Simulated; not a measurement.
# From LDA to G0W0: SnS2 (P6_3mc)

Wanted: the gap of SnS2 (P6_3mc) with a many-body correction, and the time that it takes.

Program: an electronic-structure code. Level of theory: LDA, then G0W0 on it, plane waves, PAW. Results are calculated unless marked as measured.

Report form: the programs' logs are mostly left out.

In doubt: masses and optical values from hybrid runs of this build are listed as unsure (in some of the runs), which bears on the screening that GW takes from such a start.

## (1) Set-up

The structure is hexagonal, space group P6_3mc (No. 186). Conventional cell: a = 3.676 Å, b = 3.676 Å, c = 12.339 Å, α = 90.00°, β = 90.00°, γ = 120.00°. Nearest to Sn lie 6 S at 2.58 Å. S has 3 Sn at 2.58 Å nearest. Nearest to S lie 3 Sn at 2.58 Å. Farther neighbours and most contacts between anions are not listed.

The start is a structure from the Materials Project. This is not the form that SnS2 usually takes at ambient conditions. The default PAW set here is soft_2. Its files were made with PBE.

## (2) Relaxation

The structure is relaxed first.

This step: DFT, LDA, plane waves, PAW.

Contents of input.yaml:

```yaml
crystal:
  lattice:
    - [3.6758468805, 0.0, 0.0]
    - [-1.8379234402, 3.1833767789, 0.0]
    - [0.0, 0.0, 12.33894862]
  atoms:
    - { symbol: Sn, position: [0.33333333, 0.66666667, 0.62501007] }
    - { symbol: Sn, position: [0.66666667, 0.33333333, 0.12501007] }
    - { symbol: S, position: [0.66666667, 0.33333333, 0.74340412] }
    - { symbol: S, position: [0.33333333, 0.66666667, 0.24340412] }
    - { symbol: S, position: [0.0, 0.0, 0.00658781] }
    - { symbol: S, position: [0.0, 0.0, 0.50658781] }
kpoints:
  mp_grid: { grid: [6, 6, 2] }
hamiltonian:
  xc: lda
scf:
  occupations: { method: fermi_dirac, width: 0.02 }
relax:
  f_tol: 0.01
  max_steps: 80
  cell: {}
output:
  write_density: true
  write_potential: true
  elf: true
  volumetric_format: npy
```

Run with:

```bash
dft run input.yaml --threads 3 --pin off --max-ram 92160MiB --backend cuda --events-out ev --progress --plain --runs-dir out --devices 1 --max-vram 13GiB
```

Elapsed: 14 s, on 1 × NVIDIA H100 80GB HBM3 (shared by 6 runs) with 3 threads of AMD EPYC 7R13 (Zen 3), shared host; peak memory 0.96 GiB; 6.8 s of CPU time.

The steps of the relaxation:

```csv
step,energy less that of the first step (eV),largest force component (eV/Å),pressure (GPa),volume (Å³)
1,0.0000,0.0685,-2.23,144.39
2,-0.0025,0.2533,1.19,129.58
3,-0.0510,0.0161,-0.72,138.63
4,-0.0733,0.0375,0.09,133.98
5,-0.0827,0.0248,0.73,128.84
6,-0.0852,0.0616,-0.25,130.95
7,-0.0858,0.0006,0.00,130.65
8*,-0.0828,0.0015,0.00,130.65
```

Relaxation steps marked * repeat the geometry before them on a plane-wave basis chosen anew for their cell, so energy and pressure can jump there. Relaxation step 2 was tried and not accepted.

Forces are held to the 12 operations that the run works with; a distortion that breaks them can't arise in this run.

```csv
"conventional cell, symmetrised",before,after,change
a (Å),3.676,3.633,-1.2 %
b (Å),3.676,3.633,-1.2 %
c (Å),12.339,11.430,-7.4 %
volume (Å³/atom),24.06,21.77,-9.5 %
```

The atoms that moved most (Å, as changes of fractional coordinates times the final cell):

```csv
atom,dx,dy,dz,length
S5,0.000,0.000,-0.113,0.113
S6,0.000,0.000,-0.113,0.113
S4,0.000,0.000,0.112,0.112
S3,0.000,0.000,0.112,0.112
```

The program's warnings for this run: band table not solved further.

## (3) The LDA band structure

Levels along a band path and on the mesh show where this functional puts the band edges.

Contents of input.yaml:

```yaml
crystal:
  lattice:
    - [3.6329521129, 0.0, 0.0]
    - [-1.8164760564, 3.1462288205, 0.0]
    - [0.0, 0.0, 11.4301507373]
  atoms:
    - { symbol: Sn, position: [0.3333333333, 0.6666666667, 0.6251043855] }
    - { symbol: Sn, position: [0.6666666667, 0.3333333333, 0.1251043855] }
    - { symbol: S, position: [0.6666666667, 0.3333333333, 0.7532371345] }
    - { symbol: S, position: [0.3333333333, 0.6666666667, 0.2532371345] }
    - { symbol: S, position: [0.0, 0.0, -0.00333952] }
    - { symbol: S, position: [0.0, 0.0, 0.49666048] }
kpoints:
  mp_grid: { grid: [12, 12, 2] }
  band_path:
    path:
      - [[0.0, 0.0, 0.0], [0.5, 0.0, 0.0], [0.33333333, 0.33333333, 0.0], [0.0, 0.0, 0.0], [0.0, 0.0, 0.5], [0.5, 0.0, 0.5], [0.33333333, 0.33333333, 0.5], [0.0, 0.0, 0.5]]
      - [[0.5, 0.0, 0.5], [0.5, 0.0, 0.0]]
      - [[0.33333333, 0.33333333, 0.5], [0.33333333, 0.33333333, 0.0]]
    npoints: 10
hamiltonian:
  xc: lda
scf:
  occupations: { method: fermi_dirac, width: 0.02 }
  n_extra_bands: 6
output:
  eigenvalues: true
  write_density: true
  write_potential: true
  elf: true
  volumetric_format: npy
```

Run time: 7.4 s. Hardware: 1 × NVIDIA H100 80GB HBM3 (shared by 6 runs) with 3 threads; peak memory 0.94 GiB; 5.6 s of CPU time.

Numbers from this step:

```
filled bands         : 26
gap                  : 0.8393 eV
valence top at       : k = (0.033, 0.033, 0.000)
conduction bottom at : M
least direct gap     : 1.248 eV
```

Over mesh and path the gap is 0.839 eV, from k = (0.033, 0.033, 0.000) to k = (0.500, 0.000, 0.000). The least direct gap found is 1.248 eV, at k = (0.500, 0.000, 0.000).

The electronic bands at the labelled points (eV, zero at the top of the highest nominally filled band):

```csv
point,band 23,band 24,band 25,band 26,band 27,band 28,band 29,band 30
Γ,-0.56,-0.37,-0.37,-0.01,1.58,2.95,3.24,3.44
halfway,-1.66,-0.65,-0.26,-0.17,1.93,2.40,4.32,4.82
M,-1.14,-0.90,-0.48,-0.41,0.84,1.36,4.07,4.44
halfway,-1.42,-1.40,-0.64,-0.58,1.83,2.08,4.95,5.32
K,-1.77,-1.21,-1.21,-0.40,2.41,2.41,4.98,5.46
halfway,-1.33,-1.11,-0.90,-0.19,2.29,2.71,5.11,5.24
Γ,-0.56,-0.37,-0.37,-0.01,1.58,2.95,3.24,3.44
halfway,-0.52,-0.43,-0.39,-0.39,1.91,2.82,3.26,3.40
A,-0.45,-0.45,-0.45,-0.45,2.44,2.44,3.33,3.33
halfway,-0.66,-0.66,-0.44,-0.44,2.16,2.16,4.58,4.58
L,-1.10,-1.10,-0.65,-0.65,1.30,1.30,4.16,4.16
halfway,-1.36,-1.36,-0.76,-0.76,2.00,2.00,5.15,5.15
H,-1.07,-1.07,-1.06,-1.06,2.20,2.20,5.72,5.72
halfway,-1.44,-1.44,-0.31,-0.31,2.51,2.51,5.00,5.00
A,-0.45,-0.45,-0.45,-0.45,2.44,2.44,3.33,3.33
jump to L,-1.10,-1.10,-0.65,-0.65,1.30,1.30,4.16,4.16
halfway,-1.22,-0.82,-0.71,-0.48,1.01,1.39,4.10,4.32
M,-1.14,-0.90,-0.48,-0.41,0.84,1.36,4.07,4.44
jump to H,-1.07,-1.07,-1.06,-1.06,2.20,2.20,5.72,5.72
halfway,-1.55,-1.14,-1.14,-0.60,2.30,2.30,5.23,5.59
K,-1.77,-1.21,-1.21,-0.40,2.41,2.41,4.98,5.46
```

Valence density in the ac plane at fractional y = 0.333, with atoms of Sn and S within 0.2 Å of it. It is the smooth field of the valence electrons, not physical close to the nuclei.

Ten steps, logarithmic in the rise over the least value, from '_' (0 e/Å³) to '@' (13 e/Å³), each cell a mean:
```
::::::::::....__________....
............________________
__________________....______
__________....::::----::....
..______..::--==========--::
::..__....::======----====--
::......::::==============--
::::::::::::------====----::
::::::::::::::::::::::::..::
::::----::::....______......
::------::::..__________....
::------::::..__________....
::::::::::....____________..
............________________
____________________________
__......____________________
....::::....______________..
::::::::::::................
::::::::::::::::::::::::::::
::::::::::::--==**##**++==::
::........::==##@@@@@@##++--
::......::::==**%%@@%%##++--
::::::::::::::--==++++==--::
::::::::::::..............::
```
Columns run along a (3.6 Å), rows up along c (11.4 Å). Atoms in or near the plane, at fractional coordinates: Sn at (0.67, 0.13), S at (0.67, 0.75).

Electrostatic potential energy in the ac plane at fractional y = 0.333, with atoms of Sn and S within 0.2 Å of it. With pseudopotentials it is smooth inside the atoms' cores, unlike the true potential.

Ten even steps from '_' (-22 eV) to '@' (13 eV), each cell a mean:
```
%%%%%%%%%%@@@@@@@@@@@@@@@@@@
@@@@@@@@@@@@@@@@@@@@@@@@@@@@
@@@@@@@@@@@@@@@@@@@@@@@@@@@@
@@@@@@@@@@@@@@%%%%####%%@@@@
@@@@@@@@@@%%##--..____::**%%
%%@@@@@@@@##==__________::**
%%%%%%%%%%##++..________--##
##########%%##**++====**##%%
##++++++**##%%%%%%%%%%%%%%%%
##**++****##%%%%@@@@@@@@%%%%
%%########%%%%@@@@@@@@@@@@%%
%%######%%%%@@@@@@@@@@@@@@%%
%%%%%%%%%%@@@@@@@@@@@@@@@@@@
@@@@@@@@@@@@@@@@@@@@@@@@@@@@
@@@@@@@@@@@@@@@@@@@@@@@@@@@@
@@@@@@@@@@@@@@@@@@@@@@@@@@@@
@@%%%%%%@@@@@@@@@@@@@@@@@@@@
%%%%####%%%%@@@@%%%%%%@@@@@@
%%%%%%%%%%%%####**++++**##%%
%%%%%%%%%%##==--++**++--==**
##%%%%%%%%++--**@@@@@@%%--==
##%%%%%%%%**--++%%@@@@**--==
%%%%%%%%%%##**==------==++##
%%%%####%%%%%%%%######%%%%%%
```
Columns run along a (3.6 Å; values clipped at the 3rd and 97th percentile), rows up along c (11.4 Å). Atoms in or near the plane, at fractional coordinates: Sn at (0.67, 0.13), S at (0.67, 0.75).

## (4) One-shot GW

G0W0 replaces the xc potential by a self-energy built once from the orbitals of the start. Levels are corrected in the window of bands that the input names, at points of the mesh.

This step: G0W0 on LDA, plane waves, PAW.

input.yaml, the sections that differ from step 3:

```yaml
kpoints:
  mp_grid: { grid: [6, 6, 2] }
scf:
  occupations: { method: fixed }
gw:
  n_empty_bands: 839
  ecut_chi: 200.0
  qp_bands: [v2, c2]
  qp_kpoints: band_edges
  screening: { model: contour_deformation }
# crystal, hamiltonian: as in step 3
# output: removed
```

Run time: 1.8 min. Hardware: 1 × NVIDIA H100 80GB HBM3 (shared by 6 runs) with 3 threads; peak memory 3.2 GiB.

Numbers from this step:

```yaml
bands_summed: 865
rpa_eps_infinity_on_this_mesh_eigenvalues: 7.867, 9.532, 9.532
plane_waves_in_the_screening_matrix: 837
q_points_in_the_mesh: 72
g0w0_gap_over_the_corrected_points: 1.733 eV
k_of_the_valence_top: 0, 0, 0
k_of_the_conduction_bottom: 0, -0.5, 0
starting_gap_on_the_mesh: 0.8468 eV
z_at_the_valence_top: 0.7343
z_at_the_conduction_bottom: 0.7725
least_direct_g0w0_gap_over_the_corrected_points: 2.088 eV
```

Over 11 of 14 irreducible mesh points the G0W0 gap is 1.733 eV, from k = Γ to k = (0.000, -0.500, 0.000). The LDA gap of this run on the mesh is 0.847 eV. The two states that bound the G0W0 gap lie that far apart at the start, so the correction of the gap is 1.733 − 0.847 = +0.886 eV. The start of this run differs from the step before in mesh (12×12×2 and 6×6×2).

Labels follow the order of the start: v1 is the top filled band, c1 the lowest empty one; levels that stay degenerate share a row, the window can cut a multiplet, doubted levels are not marked in this list, bands outside the window were not corrected, and the list may be a part of the corrected levels. Levels before and after the correction, in eV, zero at the valence-band top of each column:

```csv
,conduction bottom,valence top
Kohn-Sham,0.85,0.00
G0W0,1.73,0.00
```

```csv
,level,occupation,energy (eV)
Kohn-Sham,Γ v2,2,-0.357
Kohn-Sham,Γ v1,2,0.000
Kohn-Sham,Γ c1,0,1.591
Kohn-Sham,Γ c2,0,2.958
Kohn-Sham,(0 -0.5 0) v2,2,-0.475
Kohn-Sham,(0 -0.5 0) v1,2,-0.400
Kohn-Sham,(0 -0.5 0) c1,0,0.847
Kohn-Sham,(0 -0.5 0) c2,0,1.365
G0W0,Γ v2,2,-0.287
G0W0,Γ v1,2,0.000
G0W0,Γ c1,0,2.536
G0W0,Γ c2,0,3.913
G0W0,(0 -0.5 0) v2,2,-0.469
G0W0,(0 -0.5 0) v1,2,-0.355
G0W0,(0 -0.5 0) c1,0,1.733
G0W0,(0 -0.5 0) c2,0,2.272
```

The parts of the quasiparticle energy for the two states that bound the G0W0 gap, in eV on the run's own scale (QP = start + Σx + Σc − Vxc, with Σc at the quasiparticle energy):

```csv
edge,k,band,start,Σx,Σc,Vxc,Z,QP
valence top,Γ,26,6.979,−18.514,1.838,−16.102,0.734,6.406
conduction bottom,"(0.000, -0.500, 0.000)",27,7.825,−10.581,−3.520,−14.414,0.772,8.139
```

## (5) Spin-orbit coupling

This run has two-component orbitals with spin-orbit coupling.

This step: DFT, LDA with spin-orbit coupling, plane waves, PAW.

input.yaml, the sections that differ from step 4:

```yaml
kpoints:
  mp_grid: { grid: [12, 12, 2] }
  band_path:
    path:
      - [0.0, 0.0, 0.0]
      - [0.5, 0.0, 0.0]
      - [0.33333333, 0.33333333, 0.0]
      - [0.0, 0.0, 0.5]
      - [0.5, 0.0, 0.5]
      - [0.33333333, 0.33333333, 0.5]
      - [0.033333333, 0.033333333, 0.0]
    npoints: 1
scf:
  occupations: { method: fermi_dirac, width: 0.02 }
  n_extra_bands: 12
magnetization:
  noncollinear: true
  spin_orbit: true
output:
  eigenvalues: true
# crystal, hamiltonian: as in step 4
# gw: removed
```

Run time: 9.1 s. Hardware: 1 × NVIDIA H100 80GB HBM3 (shared by 6 runs) with 3 threads; peak memory 0.94 GiB.

Numbers from this step:

```
gap                  : 0.8380 eV
valence top at       : k = (0.033, 0.033, 0.000)
conduction bottom at : M
least direct gap     : 1.247 eV
```

Over mesh and listed points the gap is 0.838 eV, from k = (0.033, 0.033, 0.000) to k = (0.500, 0.000, 0.000). The least direct gap found is 1.247 eV, at k = (0.500, 0.000, 0.000). LDA+SOC against LDA: 0.838 − 0.839 = −0.001 eV, with the same mesh, set of files (read in its fully relativistic form for the spin-orbit run) and cutoff, and both edges at the same k points. The spin-orbit run sees mesh and listed points alone, so its gap is an upper bound: the coupling can move an edge off these points, the more so as this crystal has no centre of inversion, and the change over the zone, its sign included where it is small, is not known.

## (6) Side by side

Each gap is the least one over the points named; times are wall times on shared hosts, not benchmarks. A G0W0 time includes the run's own self-consistent start. Runs with listed points see these and the mesh alone, so an edge that moves elsewhere is missed. Rows marked * are further runs, not shown as steps, whose inputs differ from the G0W0 step on the same start in the columns given; solver thresholds can differ too. Symmetry makes (0.500, 0.000, 0.000) and (0.000, -0.500, 0.000) one point.

```csv
level,mesh,"files, cutoff","bands summed, screening",points,gap (eV),valence top,conduction bottom,least direct gap (eV),time
LDA,12×12×2,"soft_2 PAW, 420 eV",-,mesh and path,0.839,"(0.033, 0.033, 0.000)","(0.500, 0.000, 0.000)",1.248,7.4 s
LDA+SOC,12×12×2,"soft_2 PAW, 420 eV",-,mesh and listed points,0.838,"(0.033, 0.033, 0.000)","(0.500, 0.000, 0.000)",1.247,9.1 s
G0W0@LDA*,6×6×2,"soft_2 PAW, 420 eV","163, 60 eV",11 of 14 irreducible mesh points,1.662,Γ,"(0.000, -0.500, 0.000)",2.054,16 s
G0W0@LDA*,6×6×2,"soft_2 PAW, 420 eV","415, 120 eV",11 of 14 irreducible mesh points,1.721,Γ,"(0.000, -0.500, 0.000)",2.086,31 s
G0W0@LDA,6×6×2,"soft_2 PAW, 420 eV","865, 200 eV",11 of 14 irreducible mesh points,1.733,Γ,"(0.000, -0.500, 0.000)",2.088,1.8 min
G0W0@LDA*,6×6×2,"soft_2 PAW, 420 eV","415, 120 eV, plasmon pole",11 of 14 irreducible mesh points,1.746,Γ,"(0.000, -0.500, 0.000)",2.123,39 s
```

## (7) Outcome

| Item | Value |
| --- | --- |
| LDA gap over mesh and path | 0.839 eV, from k = (0.033, 0.033, 0.000) to k = (0.500, 0.000, 0.000) |
| G0W0@LDA gap over 11 of 14 irreducible mesh points | 1.733 eV, from k = Γ to k = (0.000, -0.500, 0.000) |
| LDA+SOC gap over mesh and listed points | 0.838 eV |
| estimated limit in bands and cutoff, on this mesh | 1.744 eV |
| GW settings | 6×6×2 mesh, 839 empty bands, screening to 200 eV |
| known limits | finite bands, screening cutoff and k mesh; no spin-orbit coupling in G0W0 |

**Reading.** Over 11 of 14 irreducible mesh points the G0W0 gap is 1.733 eV, from k = Γ to k = (0.000, -0.500, 0.000). The LDA gap of this run on the mesh is 0.847 eV. The two states that bound the G0W0 gap lie that far apart at the start, so the correction of the gap is 1.733 − 0.847 = +0.886 eV. The valence state moves by 6.406 − 6.979 = −0.573 eV and the conduction state by 8.139 − 7.825 = +0.314 eV, on the run's own scale; with 163 bands the edge states move by +0.007 and +0.823 eV, so the split between the edges depends on the bands and cutoff. Over mesh and path, LDA puts the valence top at k = (0.033, 0.033, 0.000), where no G0W0 correction was computed. The G0W0 gap over the whole zone is therefore not known from this run; at its settings it can only be equal to or under the 1.733 eV found, and no correction is carried over from another point. For the start itself the gap is 0.839 eV over mesh and path and 0.847 eV on the mesh of the G0W0 run, in runs that differ in mesh (12×12×2 and 6×6×2). From 163 bands and 60 eV to 865 bands and 200 eV the gap moves by 1.733 − 1.662 = +0.071 eV (rung by rung 1.662, 1.721, 1.733 eV); bands and screening cutoff rise together, so their parts are not told apart. A line in one over the bands through the two highest rungs gives 1.733 + (1.733 − 1.721) × 415 / (865 − 415) = 1.744 eV, and through the pair below 1.721 + (1.721 − 1.662) × 163 / (415 − 163) = 1.759 eV. The two agree within 0.03 eV and the same two states bound the gap in each rung, so 1.744 eV is taken as an estimate of the limit on this mesh. With the plasmon pole model in place of the contour deformation model and all else as in the G0W0@LDA row with 415 bands, the gap differs by 1.746 − 1.721 = +0.025 eV. G0W0 on other starts in this series, not shown as steps and not all at these settings: 2.215 eV on HSE06 (6×6×2, soft_2 PAW, 415 bands, 120 eV) and 2.390 eV on PBE0 (6×6×2, soft_2 PAW, 415 bands, 120 eV). LDA+SOC against LDA: 0.838 − 0.839 = −0.001 eV, with the same mesh, set of files (read in its fully relativistic form for the spin-orbit run) and cutoff, and both edges at the same k points. The spin-orbit run sees mesh and listed points alone, so its gap is an upper bound: the coupling can move an edge off these points, the more so as this crystal has no centre of inversion, and the change over the zone, its sign included where it is small, is not known. What spin-orbit coupling does to the G0W0 levels was not computed, so no sum with the G0W0 gap is formed. The G0W0 runs are scalar-relativistic. No pair of G0W0 runs that differ in the mesh alone is shown (6×6×2 is a supercell whose nearest images lie 22 Å apart), so the error from the mesh is not known here. G0W0@LDA runs of this series with other atomic data on the same mesh, not shown as steps, give 1.729 eV (hard PAW, 640 eV, 423 bands, screening to 120 eV; the table's row with the same empty bands and screening cutoff has 1.721 eV); where bands and cutoffs differ too, the part of the files is not isolated.

[Paths, hosts, dates, memory and timing lines, banners, echoed tables and standing remarks are left out of the program output.]

[Logs are printed without paths, hosts, clocks, repeated set-up lines and the standing remarks that a program may print on its own settings, such as how far it seeks lower states.]

[Runs of the session that timed out or met a known fault of the program may be left out.]

[Cells called generated may have been cut or substituted from an entry of the Crystallography Open Database or the Materials Project.]

[Hosts, paths, dates, database ids (printed as entryN), source tags and the programs' standing remarks are cut or masked in the printed files.]

[Where an RPA ε∞ is given, it is that of the G0W0 mesh and is not shown converged in it. Names of k-points follow the symmetry that the program found, which can be lower than the space group named. Band edges on a path are those of the sampled points; other points can move an edge, and change direct to indirect where valleys lie close.]

[Hybrid gaps are those of their k-mesh and are not shown converged in it.]
